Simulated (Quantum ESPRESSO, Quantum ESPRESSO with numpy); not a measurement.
# AlP under uniaxial strain along [110], part 2 of 2

How do the gap, the valleys and the masses of AlP change under stress along [110]? The cell was relaxed beforehand at this level; its volume lies 3.1 % over that of the starting entry.

Quantum ESPRESSO 7.5; DFT PBE, scalar-relativistic, plane waves, PseudoDojo norm-conserving pseudopotentials, table sr-pbe-0.4.1-standard.

So far, gap (eV): step 4 (band edges, strain +0 %) 1.63; step 6 (strain -0.005) 1.58; step 8 (strain 0.005) 1.60; step 10 (strain -0.01) 1.54; step 12 (strain 0.01) 1.57.

The database entry behind the starting cell differs from later determinations by our own check (0.1 to 0.3 % short, probably kX units), so it need not match the best structure at ambient conditions.

## (14) Band edges, strain -1.5 %

Input file bands.in:

```
&control
  verbosity = 'high'
   calculation = 'bands'
   prefix = 'x'
   outdir = './tmp'
   pseudo_dir = './pseudo'
/
&system
  nbnd = 12
   ibrav = 0
   nat = 2
   ntyp = 2
   ecutwfc = 44.0
   occupations = 'smearing'
   smearing = 'gaussian'
   degauss = 0.001
/
&electrons
  diago_full_acc = .true.
  diago_thr_init = 1.0d-9
   conv_thr = 1.0d-10
   mixing_beta = 0.7
   electron_maxstep = 100
/
ATOMIC_SPECIES
 Al     26.9815  Al.upf
 P      30.9738  P.upf
CELL_PARAMETERS angstrom
    -0.021115132    2.733043529    2.772732352
     2.733043529   -0.021115132    2.772732352
     2.711928397    2.711928397    0.000000000
ATOMIC_POSITIONS crystal
 Al     0.001123375   0.001123375  -0.001123375
 P      0.748876625   0.748876625   0.751123375
K_POINTS crystal
 159
   0.000000000  0.500000000  0.500000000 1
  -0.000134423  0.517399095  0.517264672 1
   0.017399095  0.499865577  0.517264672 1
   0.017651762  0.517651762  0.500000000 1
   0.012207967  0.512207967  0.524415934 1
  -0.012398070  0.512398070  0.500000000 1
   0.012386629  0.524784699  0.512207967 1
  -0.012576732  0.499821338  0.512207967 1
      [... 151 more points cut here ...]
```

Command:

```sh
$ OMP_NUM_THREADS=1 mpirun -n 4 pw.x -nk 4 -in bands.in > bands.out
```

Elapsed: 7.6 s, on 4 MPI ranks of Arm Neoverse V1, shared host; peak memory 0.21 GiB; 30 s of CPU time.

Principal masses from central differences at 0.008 and 0.03 1/Å; none where several bands meet, where no mass tensor could be fitted or where the gap at the point is too small for a parabola; 0.04 and 0.08 1/Å away from Γ, extrapolated to zero step, since the plane-wave count jumps with k. Band extrema:

```
      band  point   k1   k2   k3  valleys in the zone  degeneracy  E - E_VBM (eV)  direct gap there (eV)  m1 (m_e)  m2 (m_e)  m3 (m_e)  DOS mass of one valley (m_e)  conductivity mass (m_e)  non-parabolicity (1/eV)
conduction      X    0  0.5  0.5                    2           1           1.496                  3.685     0.252     0.255     0.802                         0.372                    0.328                        -
conduction      X  0.5  0.5    0                    1           1           1.557                  3.554     0.209     0.302     0.799                         0.369                    0.321                        -
   valence      Γ    0    0    0                    1           1               0                  3.029     0.147     0.575      6.97                         0.839                    0.346                        -
```

The gap is 1.496 eV, -129 meV against the first member of the series.

## (15) Cell, strain +1.5 %

The cell differs from the one that the last finished run ended in (c 3.835 → 3.952 Å, α 60.5 → 59.5°, β 60.5 → 59.5°; other edges change by under 0.2 %).

Input file relax.in:

```
&control
   calculation = 'relax'
   prefix = 'x'
   outdir = './tmp'
   pseudo_dir = './pseudo'
   tprnfor = .true.
   tstress = .true.
   forc_conv_thr = 1.5d-04
   etot_conv_thr = 1.0d-06
   nstep = 40
/
&system
   ibrav = 0
   nat = 2
   ntyp = 2
   ecutwfc = 44.0
   occupations = 'smearing'
   smearing = 'gaussian'
   degauss = 0.001
/
&electrons
   conv_thr = 1.0d-10
   mixing_beta = 0.7
   electron_maxstep = 100
/
&ions
/
ATOMIC_SPECIES
 Al     26.9815  Al.upf
 P      30.9738  P.upf
CELL_PARAMETERS angstrom
     0.021115132    2.773410069    2.733721246
     2.773410069    0.021115132    2.733721246
     2.794525201    2.794525201    0.000000000
ATOMIC_POSITIONS crystal
 Al     0.000000000   0.000000000   0.000000000
 P      0.750000000   0.750000000   0.750000000
K_POINTS automatic
 8 8 8 0 0 0
```

Command:

```sh
$ OMP_NUM_THREADS=1 mpirun -n 4 pw.x -nk 4 -in relax.in > relax.out
```

It took 11 s on 4 MPI ranks; peak memory 0.21 GiB; 42 s of CPU time.

With a free strain of -0.03 % and -0.71 %, built into this cell, the stress on the free axes is gone.

## (16) Band edges, strain +1.5 %

Input file bands.in:

```
&control
  verbosity = 'high'
   calculation = 'bands'
   prefix = 'x'
   outdir = './tmp'
   pseudo_dir = './pseudo'
/
&system
  nbnd = 12
   ibrav = 0
   nat = 2
   ntyp = 2
   ecutwfc = 44.0
   occupations = 'smearing'
   smearing = 'gaussian'
   degauss = 0.001
/
&electrons
  diago_full_acc = .true.
  diago_thr_init = 1.0d-9
   conv_thr = 1.0d-10
   mixing_beta = 0.7
   electron_maxstep = 100
/
ATOMIC_SPECIES
 Al     26.9815  Al.upf
 P      30.9738  P.upf
CELL_PARAMETERS angstrom
     0.021115132    2.773410069    2.733721246
     2.773410069    0.021115132    2.733721246
     2.794525201    2.794525201    0.000000000
ATOMIC_POSITIONS crystal
 Al    -0.001101804  -0.001101804   0.001101804
 P      0.751101804   0.751101804   0.748898196
K_POINTS crystal
 159
   0.000000000  0.500000000  0.500000000 1
   0.000134423  0.517656077  0.517790500 1
   0.017656077  0.500134423  0.517790500 1
   0.017403410  0.517403410  0.500000000 1
   0.012579783  0.512579783  0.525159566 1
  -0.012389680  0.512389680  0.500000000 1
   0.012401121  0.524790801  0.512579783 1
  -0.012211018  0.500178662  0.512579783 1
      [... 151 more points cut here ...]
```

Command:

```sh
$ OMP_NUM_THREADS=1 mpirun -n 4 pw.x -nk 4 -in bands.in > bands.out
```

The job ended after 8.9 s (4 MPI ranks; peak memory 0.21 GiB; 35 s of CPU time).

Principal masses from central differences at 0.008 and 0.03 1/Å; none where several bands meet, where no mass tensor could be fitted or where the gap at the point is too small for a parabola; 0.04 and 0.08 1/Å away from Γ, extrapolated to zero step, since the plane-wave count jumps with k; none for the valence maximum, since another band lies close below it and the curvature changes within a few kT or between the two step lengths. Band extrema:

```
      band  point   k1   k2   k3  valleys in the zone  degeneracy  E - E_VBM (eV)  direct gap there (eV)  m1 (m_e)  m2 (m_e)  m3 (m_e)  DOS mass of one valley (m_e)  conductivity mass (m_e)  non-parabolicity (1/eV)
conduction      X    0  0.5  0.5                    2           1           1.621                  3.667     0.249     0.252     0.814                         0.371                    0.326                        -
conduction      X  0.5  0.5    0                    1           1           1.535                   3.59     0.216     0.322     0.816                         0.384                    0.335                        -
   valence      Γ    0    0    0                    1           1               0                  2.951         -         -         -                             -                        -                        -
```

The gap is 1.535 eV, -91 meV against the first member of the series.

## (17) Cell, strain -2 %

The cell differs from the one that the last finished run ended in (c 3.952 → 3.816 Å, α 59.5 → 60.7°, β 59.5 → 60.7°; other edges change by under 0.2 %).

relax.in, as its differences from that of step 15:

```diff
@@ -31,5 +31,5 @@
 CELL_PARAMETERS angstrom
-     0.021115132    2.773410069    2.733721246
-     2.773410069    0.021115132    2.733721246
-     2.794525201    2.794525201    0.000000000
+    -0.028153509    2.726315772    2.779234203
+     2.726315772   -0.028153509    2.779234203
+     2.698162263    2.698162263    0.000000000
 ATOMIC_POSITIONS crystal
```

Command:

```sh
$ OMP_NUM_THREADS=1 mpirun -n 4 pw.x -nk 4 -in relax.in > relax.out
```

It took 11 s on 4 MPI ranks; peak memory 0.21 GiB.

With a free strain of +0.04 % and +0.95 %, built into this cell, the stress on the free axes is gone.

## (18) Band edges, strain -2 %

Input file bands.in:

```
&control
  verbosity = 'high'
   calculation = 'bands'
   prefix = 'x'
   outdir = './tmp'
   pseudo_dir = './pseudo'
/
&system
  nbnd = 12
   ibrav = 0
   nat = 2
   ntyp = 2
   ecutwfc = 44.0
   occupations = 'smearing'
   smearing = 'gaussian'
   degauss = 0.001
/
&electrons
  diago_full_acc = .true.
  diago_thr_init = 1.0d-9
   conv_thr = 1.0d-10
   mixing_beta = 0.7
   electron_maxstep = 100
/
ATOMIC_SPECIES
 Al     26.9815  Al.upf
 P      30.9738  P.upf
CELL_PARAMETERS angstrom
    -0.028153509    2.726315772    2.779234203
     2.726315772   -0.028153509    2.779234203
     2.698162263    2.698162263    0.000000000
ATOMIC_POSITIONS crystal
 Al     0.001501961   0.001501961  -0.001501961
 P      0.748498039   0.748498039   0.751501961
K_POINTS crystal
 159
   0.000000000  0.500000000  0.500000000 1
  -0.000179231  0.517356265  0.517177034 1
   0.017356265  0.499820769  0.517177034 1
   0.017693154  0.517693154  0.500000000 1
   0.012145998  0.512145998  0.524291995 1
  -0.012399468  0.512399468  0.500000000 1
   0.012384214  0.524783682  0.512145998 1
  -0.012637685  0.499761783  0.512145998 1
      [... 151 more points cut here ...]
```

Command:

```sh
$ OMP_NUM_THREADS=1 mpirun -n 4 pw.x -nk 4 -in bands.in > bands.out
```

Run time: 7.7 s. Hardware: 4 MPI ranks; peak memory 0.21 GiB.

Principal masses from central differences at 0.008 and 0.03 1/Å; none where several bands meet, where no mass tensor could be fitted or where the gap at the point is too small for a parabola; 0.04 and 0.08 1/Å away from Γ, extrapolated to zero step, since the plane-wave count jumps with k. Band extrema:

```
      band  point   k1   k2   k3  valleys in the zone  degeneracy  E - E_VBM (eV)  direct gap there (eV)  m1 (m_e)  m2 (m_e)  m3 (m_e)  DOS mass of one valley (m_e)  conductivity mass (m_e)  non-parabolicity (1/eV)
conduction      X    0  0.5  0.5                    2           1            1.45                  3.688     0.252     0.256     0.799                         0.372                    0.329                        -
conduction      X  0.5  0.5    0                    1           1           1.527                  3.505     0.199      0.32     0.796                          0.37                    0.319                        -
   valence      Γ    0    0    0                    1           1               0                  3.006     0.147     0.579      7.18                         0.849                    0.347                        -
```

The gap is 1.450 eV, -176 meV against the first member of the series.

## (19) Cell, strain +2 %

The cell differs from the one that the last finished run ended in (c 3.816 → 3.972 Å, α 60.7 → 59.3°, β 60.7 → 59.3°; other edges change by under 0.2 %).

relax.in, as its differences from that of step 17:

```diff
@@ -31,5 +31,5 @@
 CELL_PARAMETERS angstrom
-    -0.028153509    2.726315772    2.779234203
-     2.726315772   -0.028153509    2.779234203
-     2.698162263    2.698162263    0.000000000
+     0.028015848    2.780275487    2.726668750
+     2.780275487    0.028015848    2.726668750
+     2.808291335    2.808291335    0.000000000
 ATOMIC_POSITIONS crystal
```

Command:

```sh
$ OMP_NUM_THREADS=1 mpirun -n 4 pw.x -nk 4 -in relax.in > relax.out
```

Wall time 11 s (4 MPI ranks); peak memory 0.21 GiB; 43 s of CPU time.

With a free strain of -0.03 % and -0.97 %, built into this cell, the stress on the free axes is gone.

## (20) Band edges, strain +2 %

Input file bands.in:

```
&control
  verbosity = 'high'
   calculation = 'bands'
   prefix = 'x'
   outdir = './tmp'
   pseudo_dir = './pseudo'
/
&system
  nbnd = 12
   ibrav = 0
   nat = 2
   ntyp = 2
   ecutwfc = 44.0
   occupations = 'smearing'
   smearing = 'gaussian'
   degauss = 0.001
/
&electrons
  diago_full_acc = .true.
  diago_thr_init = 1.0d-9
   conv_thr = 1.0d-10
   mixing_beta = 0.7
   electron_maxstep = 100
/
ATOMIC_SPECIES
 Al     26.9815  Al.upf
 P      30.9738  P.upf
CELL_PARAMETERS angstrom
     0.028015848    2.780275487    2.726668750
     2.780275487    0.028015848    2.726668750
     2.808291335    2.808291335    0.000000000
ATOMIC_POSITIONS crystal
 Al    -0.001457465  -0.001457465   0.001457465
 P      0.751457465   0.751457465   0.748542535
K_POINTS crystal
 159
   0.000000000  0.500000000  0.500000000 1
   0.000178354  0.517699783  0.517878138 1
   0.017699783  0.500178354  0.517878138 1
   0.017358512  0.517358512  0.500000000 1
   0.012641753  0.512641753  0.525283505 1
  -0.012389521  0.512389521  0.500000000 1
   0.012400437  0.524789959  0.512641753 1
  -0.012148206  0.500241315  0.512641753 1
      [... 151 more points cut here ...]
```

Command:

```sh
$ OMP_NUM_THREADS=1 mpirun -n 4 pw.x -nk 4 -in bands.in > bands.out
```

The job ended after 8.8 s (4 MPI ranks; peak memory 0.21 GiB).

Principal masses from central differences at 0.008 and 0.03 1/Å; none where several bands meet, where no mass tensor could be fitted or where the gap at the point is too small for a parabola; 0.04 and 0.08 1/Å away from Γ, extrapolated to zero step, since the plane-wave count jumps with k; none for the valence maximum, since another band lies close below it and the curvature changes within a few kT or between the two step lengths. Band extrema:

```
      band  point   k1   k2   k3  valleys in the zone  degeneracy  E - E_VBM (eV)  direct gap there (eV)  m1 (m_e)  m2 (m_e)  m3 (m_e)  DOS mass of one valley (m_e)  conductivity mass (m_e)  non-parabolicity (1/eV)
conduction      X    0  0.5  0.5                    2           1           1.619                  3.663     0.248     0.252     0.815                         0.371                    0.325                        -
conduction      X  0.5  0.5    0                    1           1           1.498                  3.557     0.207     0.353     0.817                         0.391                    0.338                        -
   valence      Γ    0    0    0                    1           1               0                  2.908         -         -         -                             -                        -                        -
```

The gap is 1.498 eV, -127 meV against the first member of the series.

## (21) The series

This step: DFT PBE, scalar-relativistic, plane waves, PseudoDojo norm-conserving pseudopotentials, table sr-pbe-0.4.1-standard (Quantum ESPRESSO with numpy post-processing).

Strain along 110 imposed, the two axes across it free; first free axis [1-10], second 001. Series, by row:

```
imposed strain  strain of the first free axis  strain of the second free axis  pressure (GPa)  volume (Å³/atom)  gap (eV)  VBM            CBM  electron conductivity mass (m_e)  hole conductivity mass (m_e)  next valence level below the top (eV)  next conduction valley above the bottom (eV)
         -0.02                        4.50e-4                         0.00945            0.86             20.66      1.45    Γ  X (0,0.5,0.5)                             0.329                         0.347                                      -                                        0.0772
        -0.015                        3.40e-4                         0.00708            0.64             20.71     1.496    Γ  X (0,0.5,0.5)                             0.328                         0.346                                      -                                        0.0616
         -0.01                        4.00e-4                          0.0045            0.43             20.76      1.54    Γ  X (0,0.5,0.5)                             0.328                         0.346                                 0.0866                                        0.0419
        -0.005                        2.00e-4                         0.00225            0.21             20.82     1.583    Γ  X (0,0.5,0.5)                             0.328                             -                                 0.0424                                        0.0224
             0                              0                               0               0             20.87     1.625    Γ  X (0,0.5,0.5)                             0.327                         0.569                                      -                                             -
         0.005                       -2.00e-4                        -0.00225           -0.21             20.92     1.598    Γ  X (0.5,0.5,0)                              0.33                         0.903                                  0.001                                        0.0252
          0.01                       -2.30e-4                        -0.00472           -0.41             20.98     1.567    Γ  X (0.5,0.5,0)                             0.332                             -                                 0.0041                                        0.0546
         0.015                       -3.40e-4                        -0.00708           -0.61             21.03     1.535    Γ  X (0.5,0.5,0)                             0.335                             -                                  0.006                                         0.086
          0.02                       -3.50e-4                        -0.00965            -0.8             21.07     1.498    Γ  X (0.5,0.5,0)                             0.338                             -                                 0.0093                                         0.121
```

## (22) Results

```json
{"strain -2 %": "gap 1.450 eV, electron conductivity mass 0.329 mₑ", "strain -1.5 %": "gap 1.496 eV, electron conductivity mass 0.328 mₑ", "strain -1 %": "gap 1.540 eV, electron conductivity mass 0.328 mₑ", "strain -0.5 %": "gap 1.583 eV, electron conductivity mass 0.328 mₑ", "strain +0 %": "gap 1.625 eV, electron conductivity mass 0.327 mₑ", "strain +0.5 %": "gap 1.598 eV, electron conductivity mass 0.33 mₑ", "strain +1 %": "gap 1.567 eV, electron conductivity mass 0.332 mₑ", "strain +1.5 %": "gap 1.535 eV, electron conductivity mass 0.335 mₑ", "strain +2 %": "gap 1.498 eV, electron conductivity mass 0.338 mₑ"}
```

**Reading.** Under compression the gap changes by -88 meV for each per cent of compression (line through 5 points, worst residual 2 meV). Under tension the gap changes by -63 meV for each per cent of tension (line through 5 points, worst residual 3 meV). At small strain [1-10] responds with -0.04 times the imposed strain, and [001] with -0.46 times. The strain splits the valence top: the next level lies 87 meV below it at -1 % and 4 meV below it at +1 %. Without spin–orbit coupling, spacings that are not well above its splitting, and the hole masses, are not those of the real crystal. The structure type is kept, and no dislocations or phase changes relieve the strain. Valleys keep the names that they have in the unstrained crystal. The electron mass in the table averages three directions; which valleys are lowest decides the masses in and across the plane. Masses in the series are curvatures where the edge is a single band and thermal averages where it is degenerate or crowded, so they are not all alike in kind. Semilocal functionals usually give gaps that are too small, and light masses that are too light along with them.

[Launcher and loader lines and one remark on files are left out of these logs.]

[Logs are printed without paths, hosts, clocks, repeated set-up lines and the standing remarks that a program may print on its own settings, such as how far it seeks lower states.]

[Hosts, paths, dates, database ids (printed as entryN), source tags and the programs' standing remarks are cut or masked in the printed files.]
